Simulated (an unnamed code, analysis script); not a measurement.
# CmBi: anisotropy, cost against accuracy

Wanted: the easy axis, the anisotropy energy and the orbital moments of CmBi, with the cost of each level.

Program: the unnamed code. Level of theory: PBE with U = 1 eV on Cm f (ortho-atomic projectors), PAW set soft_2. Results are calculated unless marked as measured.

In doubt: an open 5f shell, unless half filled, can sit in one of many states, so energies may not be the lowest and differences between runs may mislead; warnings of the run leave room for a lower electronic state (step 4), so energies may not be the lowest and differences between runs may mislead.

### 1. Starting point

The structure is cubic, space group Fm-3m (No. 225). The conventional cell has a = 6.328 Å, b = 6.328 Å, c = 6.328 Å, α = 90.00°, β = 90.00°, γ = 90.00°. Nearest to Cm lie 6 Bi at 3.16 Å. Bi has 6 Cm at 3.16 Å nearest. Farther neighbours are not listed.

### 2. Collinear start 1: ferro +

The order that a run ends on hangs on its start, so several orders are typed, some in doubled cells, and the lowest is carried on. The program's own search can turn an unstable start over.

input.yaml

```yaml
crystal:
  lattice:
    - [0.0, 3.164, 3.164]
    - [3.164, 0.0, 3.164]
    - [3.164, 3.164, 0.0]
  atoms:
    - { symbol: Cm, position: [0.5, 0.5, 0.5], spin: 7.0 }
    - { symbol: Bi, position: [0.0, 0.0, 0.0] }
magnetization:
  spin_polarized: true
kpoints:
  mp_grid: { grid: [6, 6, 6] }
hamiltonian:
  xc: pbe
  hubbard:
    projectors: ortho-atomic
    sites: [{ species: Cm, l: f, u_eff: 1.0 }]
scf:
  occupations: { method: fermi_dirac, width: 0.03 }
  max_iter: 120
  convergence: { dr2_threshold: 1.0e-08 }
output:
  write_density: true
  write_potential: true
  elf: true
  volumetric_format: npy
```

Started as:

```bash
$ dft run input.yaml --threads 1 --pin off --max-ram 2048MiB --backend cpu --events-out ev --progress --plain --runs-dir out
```

Numbers of over 12 decimals in the logs are rounded to 6 here.

Output:

```text
Engine: dft, aarch64-unknown-linux-gnu
Pseudopotentials: kind: paw
Pseudopotential: Cm, paw, valence charge 18, recommended cutoff 420 eV (normal), Cm.paw
Pseudopotential: Bi, paw, valence charge 15, recommended cutoff 420 eV (normal), Bi.paw
Functional definition: PBE
  parameter kappa = 0.804
  parameter beta = 0.066725
  exchange = pbe_x(kappa = kappa, mu = beta*pi^2/3)
  correlation = pbe_c(beta = beta)
Crystal: 2 atoms, lattice volume = 63.349 Å³
Basis set: ecut = 420 eV, 1243 PW (Γ)
Bands: 24, of which v1, the nominal top of the filled ones, is band 17 counted from 1 (16 counted from 0)
Symmetry: 48 space group operations
Space group: Fm-3m (ITA 225), of the structure as read, at distance tolerance 4.0e-5 Å
Magnetic group: BNS 225.116 (UNI 1618), of the structure as read, at distance tolerance 4.0e-5 Å
k-points: 16 of 216
Non-local potential: Cm, projectors of the file, l = 0: 3, l = 1: 2, l = 2: 2, l = 3: 3
Non-local potential: Bi, projectors of the file, l = 0: 2, l = 1: 2, l = 2: 2, l = 3: 2
PAW form: soft (Blöchl's): semilocal exchange-correlation on the pseudo side does not see the compensation charge
PAW one-centre angular grid: Cm, 590 points (default); XC on 64 Gauss nodes
PAW one-centre angular grid: Bi, 590 points (default); XC on 64 Gauss nodes
Initial density: superposition of atomic densities (chi_scale 0.1, normalization cell)
Starting moments: Σ|m| = 7 μB on 1 of 2 sites
Initial wavefunctions: pseudopotential atomic-orbital guess
Functional: x = pbe(κ = 0.804, μ = 0.219515), c = pbe(β = 0.066725)
iter 1 solved again at ethr=1.37e-3 eV; its pass at ethr=3.10e-3 eV (dr2=4.53e-1 eV) is discarded
SCF iter   1: F=—  HF=-28592.227669 eV  |F-HF|=—  |Δ(HF+E_count)|=         —  Δρ=1.42e-2 (↑1.03e-2 ↓1.42e-2)  dr2=4.52e-1  dr2_m=1.27e-2  M=6.989 μB ∫|m|=7.116 μB  β_m=0.30  ethr=1.37e-3  ⟨swp⟩=1.0  Hψ=3983  notcnv=0
Mixer restart at iter 1: flushing history
preconditioner: auto → none  [insulator: Δε(μ)=0.200 eV  Ē_g=15.354 eV  σ=0.030 eV  W_gap=0.58  n_scr=14 (ndim 8)  ℏωp=26.0 eV  f_vac=0.000  D(μ)=0.56/eV (n_scr^D=0)  ε∞_Penn≈3.9]
SCF iter   2: F=—  HF=-28592.154880 eV  |F-HF|=—  |Δ(HF+E_count)|=   7.28e-2  Δρ=8.38e-3 (↑7.51e-3 ↓8.38e-3)  dr2=1.09e-1  dr2_m=9.49e-3  M=6.977 μB ∫|m|=7.126 μB  β_m=0.44  ethr=1.37e-3  ⟨swp⟩=2.3  Hψ=1168  notcnv=0
SCF iter   3: F=—  HF=-28592.156274 eV  |F-HF|=—  |Δ(HF+E_count)|=   1.39e-3  Δρ=3.15e-3 (↑2.42e-3 ↓3.15e-3)  dr2=1.22e-2  dr2_m=7.84e-4  M=6.975 μB ∫|m|=7.139 μB  β_m=0.48  ethr=3.30e-4  ⟨swp⟩=3.0  Hψ=1586  notcnv=0
SCF iter   4: F=—  HF=-28592.160704 eV  |F-HF|=—  |Δ(HF+E_count)|=   4.43e-3  Δρ=8.22e-4 (↑8.22e-4 ↓7.80e-4)  dr2=7.04e-4  dr2_m=6.11e-5  M=6.975 μB ∫|m|=7.150 μB  β_m=0.63  ethr=3.69e-5  ⟨swp⟩=2.8  Hψ=1342  notcnv=0
SCF iter   5: F=—  HF=-28592.162021 eV  |F-HF|=—  |Δ(HF+E_count)|=         —  Δρ=2.23e-4 (↑1.85e-4 ↓2.23e-4)  dr2=2.12e-5  dr2_m=2.04e-5  M=6.977 μB ∫|m|=7.155 μB  β_m=0.63  ethr=2.13e-6  ⟨swp⟩=2.5  Hψ=1301  notcnv=0  defer=1
Mixer restart at iter 5: flushing history
SCF iter   6: F=—  HF=-28592.162127 eV  |F-HF|=—  |Δ(HF+E_count)|=   1.05e-4  Δρ=1.49e-4 (↑7.86e-5 ↓1.49e-4)  dr2=6.29e-6  dr2_m=6.67e-6  M=6.977 μB ∫|m|=7.156 μB  β_m=0.77  ethr=6.42e-8  ⟨swp⟩=2.3  Hψ=1276  notcnv=0  defer=1
SCF iter   7: F=—  HF=-28592.162174 eV  |F-HF|=—  |Δ(HF+E_count)|=   4.69e-5  Δρ=8.90e-5 (↑5.29e-5 ↓8.90e-5)  dr2=3.49e-6  dr2_m=2.62e-6  M=6.978 μB ∫|m|=7.157 μB  β_m=0.89  ethr=1.91e-8  ⟨swp⟩=2.0  Hψ=1278  notcnv=0  defer=1
SCF iter   8: F=—  HF=-28592.162194 eV  |F-HF|=—  |Δ(HF+E_count)|=   2.10e-5  Δρ=5.03e-5 (↑5.03e-5 ↓2.00e-5)  dr2=3.99e-6  dr2_m=1.50e-7  M=6.978 μB ∫|m|=7.157 μB  β_m=0.66  ethr=1.06e-8  ⟨swp⟩=2.4  Hψ=1317  notcnv=0  defer=1
SCF iter   9: F=—  HF=-28592.162194 eV  |F-HF|=—  |Δ(HF+E_count)|=   9.56e-7  Δρ=8.33e-6 (↑6.92e-6 ↓8.33e-6)  dr2=2.74e-8  dr2_m=1.98e-8  M=6.978 μB ∫|m|=7.157 μB  β_m=0.81  ethr=1.06e-8  ⟨swp⟩=2.0  Hψ=1290  notcnv=0  defer=1
SCF iter  10: F=—  HF=-28592.162194 eV  |F-HF|=—  |Δ(HF+E_count)|=   1.35e-7  Δρ=8.93e-7 (↑8.93e-7 ↓8.47e-7)  dr2=2.70e-10  dr2_m=3.66e-10  M=6.978 μB ∫|m|=7.157 μB  β_m=0.87  ethr=8.31e-11  ⟨swp⟩=2.4  Hψ=1270  notcnv=0  defer=1
SCF iter  11: F=-28592.162194 eV  HF=-28592.162194 eV  |F-HF|=5.82e-11  |Δ(HF+E_count)|=   1.88e-9  Δρ=4.43e-7 (↑2.86e-7 ↓4.43e-7)  dr2=2.01e-10  dr2_m=4.02e-11  M=6.978 μB ∫|m|=7.157 μB  ethr=1.00e-12  ⟨swp⟩=1.2  Hψ=2268  notcnv=0
SCF 1 converged in 11 iterations: F = -28592.162194 eV  dr2 = 2.01e-10
  greatest PAW one-centre occupation: 0.994 electrons in one spin orbital (limit 2), on the Cm atom at site 0 (counted from 0), in its partial waves of l = 0
SCF converged after 11 iterations
Magnetization: 6.9781 μB (19.9891 up, 13.0109 down)
Absolute magnetization: 7.1590 μB (∫|ρ↑−ρ↓|, with the PAW one-centre terms)
Spin contamination: 0.0456 ħ² per cell (⟨S²⟩ above its minimum at these occupations)
Per-site moments (μB) at R_I (Å): [(6.826066, 1.305150), (-0.077385, 1.305150)]
Free energy (F): -28592.162194 eV
Harris-Foulkes:  -28592.162194 eV  (|F-HF|=5.82e-11)
Internal energy: -28592.160836 eV  (E = F + TS)
E sigma→0 (E₀):  -28592.161515 eV
Entropy (-TS):   -0.001357 eV (-0.679 meV/atom)
Fermi energy:    12.831593 eV
--- Per-component energies (eV) ---
  E_band       = -80.327454
  E_kinetic    = 661.873533
  E_local      = -3349.401854  (includes V_loc(G=0)·N_el)
  E_nonlocal   = 1340.322540
  E_hartree    = 1186.125272
  E_xc         = -327.106568
  E_vxc        = -336.561191  (∫ρ·V_xc dr)
  E_hubbard    = 0.093980  (on-site DFT+U / exact-exchange correction)
  E_vhub       = -3.390760  (the Hubbard potential's part of the band-sum identity)
  E_paw        = -24570.664363  (= ΣΔE_a)
  E_vpaw       = -765.419144  (= ΣTr[D̂ρ^β])
  E_aug_tail   = -0.000441  (compensation charges beyond the density's cutoff)
  E_ewald      = -3533.402935
  E_smearing   = -0.001357  (= −TS)
  E_closure    = -0.000000  (closes the sum)
  Σ components = -28592.162194   (vs F -28592.162194, Δ=0.00e0)
--- Band table (eV; the first three rows and the last of 32) ---
  k-point 0 ↑: bands = [... 13 lower, 8.9602, 9.0881, 9.0881, 9.0881, 13.7304, 13.7304, 13.7304, 14.2239, ... 3 higher]
  k-point 1 ↑: bands = [... 13 lower, 8.9780, 9.0639, 9.0639, 9.0896, 11.5460, 12.5091, 12.5091, 14.1089, ... 3 higher]
  k-point 2 ↑: bands = [... 13 lower, 9.0127, 9.0250, 9.0250, 9.0925, 9.6127, 11.2890, 11.2890, 14.6249, ... 3 higher]
  k-point 15 ↓: bands = [... 13 lower, 13.5287, 13.7668, 13.8295, 13.8558, 13.8989, 13.9969, 14.1352, 15.3580, ... 3 higher]
Occupation matrices written to <dir>
```

Elapsed: 3.8 s, on 1 thread of Arm Neoverse V2, shared host; peak memory 0.42 GiB.

Reading the cycles: dr2 is the Hartree energy of the density residual (eV), the measure of convergence; HF is the Harris–Foulkes estimate of the energy, which meets the free energy F at convergence.

It ends ferromagnetic, with 6.83 μB on the largest site.

### 3. Collinear start 2: antiferro q=(0,1/2,1/2) +-

A self-consistent run from these starting moments shows which magnetic state they lead to.

input.yaml, the sections that differ from step 2:

```yaml
crystal:
  lattice:
    - [0.0, 3.164, 3.164]
    - [6.328, 0.0, 6.328]
    - [6.328, 3.164, 3.164]
  atoms:
    - { symbol: Cm, position: [0.5, 0.0, 0.5], spin: 7.0 }
    - { symbol: Cm, position: [0.5, 0.5, 0.5], spin: -7.0 }
    - { symbol: Bi, position: [0.0, 0.0, 0.0] }
    - { symbol: Bi, position: [0.0, 0.5, 0.0] }
kpoints:
  mp_grid: { grid: [6, 3, 6] }
# magnetization, hamiltonian, scf: as in step 2
# output: removed
```

Output:

```text
[...]
Crystal: 4 atoms, lattice volume = 126.698 Å³
Basis set: ecut = 420 eV, 2477 PW (Γ)
Bands: 48, of which v1, the nominal top of the filled ones, is band 33 counted from 1 (32 counted from 0)
Symmetry: 16 space group operations
[...]
k-points: 20 of 108
[...]
Starting moments: Σ|m| = 14 μB on 2 of 4 sites
[...]
Absolute magnetization: 14.2247 μB (∫|ρ↑−ρ↓|, with the PAW one-centre terms)
[...]
Per-site moments (μB) at R_I (Å): [(6.816543, 1.305150), (-6.816543, 1.305150), (0.044123, 1.305150), (-0.044123, 1.305150)]
Free energy (F): -57184.319738 eV
[...]
Internal energy: -57184.317857 eV  (E = F + TS)
E sigma→0 (E₀):  -57184.318797 eV
Entropy (-TS):   -0.001881 eV (-0.470 meV/atom)
Fermi energy:    12.712661 eV
[...]
Occupation matrices written to <dir>
[key lines of the parts left out:]
SCF converged after 10 iterations
Magnetization: 0.0000 μB (33.0000 up, 33.0000 down)
```

It took 10 s on 1 thread; peak memory 0.65 GiB.

It ends antiferromagnetic, with 6.82 μB on the largest site.

### 4. Collinear start 3: antiferro q=(0,0,1/2) +-

A self-consistent run from these starting moments shows which magnetic state they lead to.

This run holds the same structure in another cell (b 8.949 → 4.475 Å, c 7.750 → 8.949 Å, α 30.0 → 60.0°, β 54.7 → 60.0°).

input.yaml, the sections that differ from step 3:

```yaml
crystal:
  lattice:
    - [0.0, 3.164, 3.164]
    - [3.164, 0.0, 3.164]
    - [6.328, 6.328, 0.0]
  atoms:
    - { symbol: Cm, position: [0.5, 0.5, 0.25], spin: 7.0 }
    - { symbol: Cm, position: [0.5, 0.5, 0.75], spin: -7.0 }
    - { symbol: Bi, position: [0.0, 0.0, 0.0] }
    - { symbol: Bi, position: [0.0, 0.0, 0.5] }
kpoints:
  mp_grid: { grid: [6, 6, 3] }
# magnetization, hamiltonian, scf: as in step 3
```

Output:

```text
[...]
Crystal: 4 atoms, lattice volume = 126.698 Å³
Basis set: ecut = 420 eV, 2467 PW (Γ)
Bands: 48, of which v1, the nominal top of the filled ones, is band 33 counted from 1 (32 counted from 0)
Symmetry: 12 space group operations
[...]
k-points: 16 of 108
[...]
Starting moments: Σ|m| = 14 μB on 2 of 4 sites
[...]
Per-site moments (μB) at R_I (Å): [(6.836916, 1.305150), (-6.836916, 1.305150), (-8.206263193559539e-17, 1.305150), (8.629400381568688e-17, 1.305150)]
Free energy (F): -57184.315393 eV
[...]
Internal energy: -57184.311639 eV  (E = F + TS)
E sigma→0 (E₀):  -57184.313516 eV
Entropy (-TS):   -0.003755 eV (-0.939 meV/atom)
Fermi energy:    12.665935 eV
[...]
Occupation matrices written to <dir>
[key lines of the parts left out:]
SCF converged after 10 iterations
Magnetization: 0.0000 μB (33.0000 up, 33.0000 down)
```

It took 8.6 s on 1 thread; peak memory 0.59 GiB.

It ends antiferromagnetic, with 6.84 μB on the largest site.

### 5. Which start is lowest

| typed order | atoms | final state | energy (meV/atom) | largest moment (μB) |
| --- | --- | --- | --- | --- |
| ferro + | 2 | ferromagnetic | 0.00 | 6.83 |
| antiferro q=(0,1/2,1/2) +- | 4 | antiferromagnetic | 1.16 | 6.82 |
| antiferro q=(0,0,1/2) +- | 4 | antiferromagnetic | 2.25 | 6.84 |

The session goes on from the lowest state with moments found, typed ferro +.

Spin moment in the atom's sphere by atom:

| atom | spin moment in the atom's sphere (μB) |
| --- | --- |
| Cm1 | 6.83 |
| Bi2 | -0.08 |

Tables count atoms from 1; parts of the log count from 0.

### 6. Denser mesh

Levels at the Fermi energy are partly filled, so moments and energy differences can hang on the k-mesh, and the state is solved again on a denser one.

input.yaml, the sections that differ from step 4:

```yaml
crystal:
  lattice:
    - [0.0, 3.164, 3.164]
    - [3.164, 0.0, 3.164]
    - [3.164, 3.164, 0.0]
  atoms:
    - { symbol: Cm, position: [0.5, 0.5, 0.5], spin: 6.83 }
    - { symbol: Bi, position: [0.0, 0.0, 0.0] }
kpoints:
  mp_grid: { grid: [11, 11, 11] }
basis:
  ecutwfc: 420.0
checkpoint:
  read: start
  write: ck
  compress: false
  write_wavefunctions: false
  write_every: 100000
# magnetization, hamiltonian, scf: as in step 4
```

Started as:

```bash
$ dft run input.yaml --threads 4 --pin off --max-ram 8192MiB --backend cpu --events-out ev --progress --plain --runs-dir out
```

Output:

```text
[...]
Absolute magnetization: 7.1743 μB (∫|ρ↑−ρ↓|, with the PAW one-centre terms)
[...]
Per-site moments (μB) at R_I (Å): [(6.832744, 1.305150), (-0.078243, 1.305150)]
Free energy (F): -28592.174627 eV
[...]
Internal energy: -28592.174066 eV  (E = F + TS)
E sigma→0 (E₀):  -28592.174347 eV
Entropy (-TS):   -0.000561 eV (-0.280 meV/atom)
Fermi energy:    12.864528 eV
[...]
Occupation matrices written to <dir>
[key lines of the parts left out:]
SCF converged after 6 iterations
Magnetization: 6.9921 μB (19.9960 up, 13.0040 down)
```

Run time: 2.1 s. Hardware: 4 threads; peak memory 0.55 GiB; 7.3 s of CPU time.

Spin moment in the atom's sphere by atom:

| atom | spin moment in the atom's sphere (μB) |
| --- | --- |
| Cm1 | 6.83 |
| Bi2 | -0.08 |

The run ends ferromagnetic, with a net moment of 6.99 μB a cell.

The folder named start holds the saved collinear state.

[end of part 1 of 2]

[Logs and program files are shortened in this print: banners, set-up blocks, solver, clock and traceback lines can be left out without a mark of their own.]

[Logs are printed without paths, hosts, clocks, repeated set-up lines and the standing remarks that a program may print on its own settings, such as how far it seeks lower states.]

[Hosts, paths, dates, database ids (printed as entryN), source tags and the programs' standing remarks are cut or masked in the printed files.]
